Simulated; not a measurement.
# The (211) face of bcc K (8-atom slab): surface electronic structure, part 3 of 3

How far below the vacuum do the levels of the (211) face of bcc K (8-atom slab) lie, and where along the normal do they sit?

DFT, PBEsol, plane-wave PAW, default files, scalar-relativistic.

So far, work function, upper face (eV): step 2 (relaxation) 2.25; step 3 (bands by layer) 2.25.

**4. Other settings: magnetization = {"spin_polarized": true}**

This step: DFT, PBEsol, plane-wave PAW, default files, scalar-relativistic; changed: magnetization = {"spin_polarized": true}.

Some settings are changed to see whether the read-outs move.

Input file input.yaml:

```yaml
crystal:
  lattice:
    - [8.6646822648, 0.0, 0.0]
    - [-11.0277774279, 3.8589182422, 0.0]
    - [0.0, 0.0, 27.9316812237]
  atoms:
    - { symbol: K, position: [0.1250621733, 0.1250621733, 0.7575052815], spin: 0.2 }
    - { symbol: K, position: [0.6938853506, 0.1938853506, 0.6913159834], spin: 0.2 }
    - { symbol: K, position: [0.4402789526, 0.4402789526, 0.6107442022], spin: 0.2 }
    - { symbol: K, position: [0.0833333332, 0.5833333332, 0.538184191], spin: 0.2 }
    - { symbol: K, position: [0.7500000002, 0.7500000002, 0.461815809], spin: 0.2 }
    - { symbol: K, position: [0.3930543808, 0.8930543808, 0.3892557978], spin: 0.2 }
    - { symbol: K, position: [0.1394479827, 0.1394479827, 0.3086840166], spin: 0.2 }
    - { symbol: K, position: [0.70827116, 0.20827116, 0.2424947185], spin: 0.2 }
kpoints:
  mp_grid: { grid: [14, 14, 1] }
scf:
  occupations: { method: fermi_dirac, width: 0.05 }
  n_extra_bands: 30
hamiltonian:
  xc: pbesol
  pseudopotentials: { kind: paw }
output:
  forces: true
  write_potential: true
  volumetric_format: []
  dos:
    projected: true
    de: 0.05
    e_range: [-30, 12]
    method: { smearing: { sigma: 0.15, scheme: gaussian } }
magnetization:
  spin_polarized: true
```

On the command line:

```sh
dft run input.yaml --threads 4 --pin off --max-ram 10240MiB --backend cpu --events-out ev --progress --plain --runs-dir out
```

Numbers of over 12 decimals in the logs are rounded to 6 here.

The program printed:

```text
[...]
Crystal: 8 atoms, lattice volume = 933.932 Å³
Basis set: ecut = 420 eV, 18359 PW (Γ), FFT grids on a1+a2, −2a1−a2, a3, exchange–correlation on 64×100×384 points (8 copies of the dense FFT grid, shifted against one another)
Bands: 66, of which v1, the nominal top of the filled ones, is band 36 counted from 1 (35 counted from 0)
Symmetry: 4 space group operations
[...]
k-points: 64 of 196
[...]
Starting moments: Σ|m| = 1.6 μB on 8 of 8 sites
[...]
SCF iter   1: F=—  HF=-12127.925391 eV  |F-HF|=—  |Δ(HF+E_count)|=         —  Δρ=5.40e-3 (↑5.40e-3 ↓2.94e-3)  dr2=2.70e0  dr2_m=1.32e-1  M=0.120 μB ∫|m|=0.146 μB  β_m=0.30  ethr=3.10e-3  ⟨swp⟩=9.8  Hψ=50223  notcnv=0  defer=763
[...]
spin=Collinear: LDOS preconditioning applied to the charge; magnetization (m = ρ↑ − ρ↓) channel mixes plain (no charge-response kernel on spin).
SCF iter   2: F=—  HF=-12127.770558 eV  |F-HF|=—  |Δ(HF+E_count)|=   1.55e-1  Δρ=3.63e-3 (↑3.63e-3 ↓2.30e-3)  dr2=1.17e0  dr2_m=6.66e-2  M=0.098 μB ∫|m|=0.118 μB  β_m=0.30  ethr=3.10e-3  ⟨swp⟩=1.0  Hψ=9728  notcnv=0  defer=973
[...]
SCF iter   7: F=—  HF=-12127.683972 eV  |F-HF|=—  |Δ(HF+E_count)|=   1.12e-3  Δρ=5.23e-4 (↑5.23e-4 ↓5.07e-4)  dr2=7.20e-5  dr2_m=2.26e-3  M=0.041 μB ∫|m|=0.045 μB  β_m=0.30  ethr=3.54e-7  ⟨swp⟩=2.1  Hψ=8633  notcnv=0  defer=2193
[...]
spin-set hold released at iteration 7 (site moments contracting): the magnetisation degrees of freedom join the quasi-Newton model from the next iteration; the mixer history was flushed
SCF iter   8: F=—  HF=-12127.684580 eV  |F-HF|=—  |Δ(HF+E_count)|=   6.08e-4  Δρ=3.73e-4 (↑3.73e-4 ↓3.63e-4)  dr2=4.35e-5  dr2_m=1.16e-3  M=0.035 μB ∫|m|=0.037 μB  β_m=0.65  ethr=1.00e-7  ⟨swp⟩=1.6  Hψ=10022  notcnv=0  defer=2193
[...]
SCF iter  14: F=-12127.685205 eV  HF=-12127.685205 eV  |F-HF|=2.00e-10  |Δ(HF+E_count)|=   7.86e-9  Δρ=6.22e-8 (↑6.22e-8 ↓6.08e-8)  dr2=6.01e-11  dr2_m=2.19e-11  M=0.000 μB ∫|m|=0.000 μB  ethr=1.65e-12  ⟨swp⟩=8.0  Hψ=34741  notcnv=0
SCF 1 converged in 14 iterations: F = -12127.685205 eV  dr2 = 6.01e-11
[...]
WARN: the starting moments were not kept: the SCF closed with an absolute magnetisation of 7.1e-5 μB, where they sum to 1.6 μB in size (8 sites). That is at most 0.1 of that sum. Measured as dr2_m measures the in/out step, that magnetisation stands 2.7e-11 eV from none, at or under the dr2_threshold of 1.0e-7 eV: it is no larger than a step whose dr2_m would equal this threshold. The system may hold no moment; this S [...]
[...]
SCF converged after 14 iterations
Magnetization: 0.0001 μB (36.0000 up, 36.0000 down)
Absolute magnetization: 0.0001 μB (∫|ρ↑−ρ↓|, with the PAW one-centre terms)
[...]
Per-site moments (μB) at R_I (Å): [(1.1844550544689772e-6, 1.790393), (3.160500362585189e-6, 1.846231), (2.8192491228477272e-6, 1.790393), (3.346648712897828e-6, 1.810695), (3.3466487128595313e-6, 1.810695), (2.8192491227756066e-6, 1.790393), (3.1605003622579926e-6, 1.846231), (1.1844550541408153e-6, 1.790393)]
Free energy (F): -12127.685205 eV
[...]
Internal energy: -12127.631809 eV  (E = F + TS)
E sigma→0 (E₀):  -12127.658507 eV
Entropy (-TS):   -0.053396 eV (-6.675 meV/atom)
Fermi energy:    0.307377 eV
[...]
--- Forces (eV/Å), atoms counted from 1 ---
  atom   1  K      0.00198559    -0.00324245     0.00242160
  atom   2  K     -0.00002819     0.00004604     0.00079821
  atom   3  K     -0.00136133     0.00222304    -0.00391610
  atom   4  K      0.00632970    -0.01033636     0.03520464
  atom   5  K     -0.00632970     0.01033636    -0.03520464
  atom   6  K      0.00136133    -0.00222304     0.00391610
  atom   7  K      0.00002819    -0.00004604    -0.00079821
  atom   8  K     -0.00198559     0.00324245    -0.00242160
  max |Σ_I F_I| component: 8.67e-19 eV/Å
--- Band table (eV; the first three rows and the last of 128) ---
  k-point 0 ↑: bands = [... 32 lower, -1.8248, -1.5122, -1.0048, -0.3240, 0.3997, 0.8293, 1.0291, 1.1013, ... 26 higher]
  k-point 1 ↑: bands = [... 32 lower, -1.7653, -1.4539, -0.9485, -0.2714, 0.4441, 0.6253, 0.9046, 1.1407, ... 26 higher]
  k-point 2 ↑: bands = [... 32 lower, -1.5888, -1.2810, -0.7814, -0.1157, 0.4236, 0.5643, 0.7182, 1.1124, ... 26 higher]
  k-point 63 ↓: bands = [... 32 lower, -1.0610, -1.0610, -0.7644, -0.7644, -0.2840, -0.2840, 0.3395, 0.3395, ... 26 higher]
```

Wall time 2.5 min (4 threads of Intel Xeon Platinum 8488C (Sapphire Rapids), shared host); peak memory 5.3 GiB.

Numbers from this step:

| Item | Value |
| --- | --- |
| Fermi energy | 0.3074 eV |

The two runs compared:

| quantity | this run | base run | difference |
| --- | --- | --- | --- |
| work function, upper face (eV) | 2.2537 | 2.2539 | -2.0e-4 |
| work function, lower face (eV) | 2.2537 | 2.2539 | -2.0e-4 |

The work function move by 0.00 eV at most against the base run, and the converged energy is the same to the last digits.

**5. Outcome**

```json
{"work function": "2.25 eV", "states held at the top": "2.84 eV at (½,0) (42 % on each face)"}
```

In words: The Fermi level of the (211) face of bcc K (8-atom slab) lies 2.25 eV below the vacuum. 1 level of weight over 0.3 between −3.0 and 3.0 eV at the labelled points keeps to the outer layers (over 36 % in the top region, under 6 % in the middle), as surface states do (in so thin a slab a quantum-well level with a node in the middle can look the same); it lies at 2.84 eV ((½,0)), an empty state that only inverse or two-photon photoemission would see. At 21.2 eV the valence spectrum has its highest listed peak within 10.8 eV at 0.4 eV (K 4s). At 1486.7 eV the valence spectrum has its highest listed peak within 13 eV at 0.4 eV (K 4s), and the deeper K 3p line at 15.6 eV is higher still (without the spin–orbit splitting that a measurement shows). The shell named is the one with most of the intensity, cross sections included, not always the one with most states there. Small or evenly spaced maxima in the DOS and spectra can be ripples of the k-mesh or the slab's few quantum-well levels.

[Logs are printed without paths, hosts, clocks, repeated set-up lines and the standing remarks that a program may print on its own settings, such as how far it seeks lower states.]

[Hosts, paths, dates, database ids (printed as entryN), source tags and the programs' standing remarks are cut or masked in the printed files.]

[Maps of the electrostatic potential energy from the program leave out the sawtooth potential of an applied field or a dipole correction, so their vacuum need not be flat; work functions include it.]
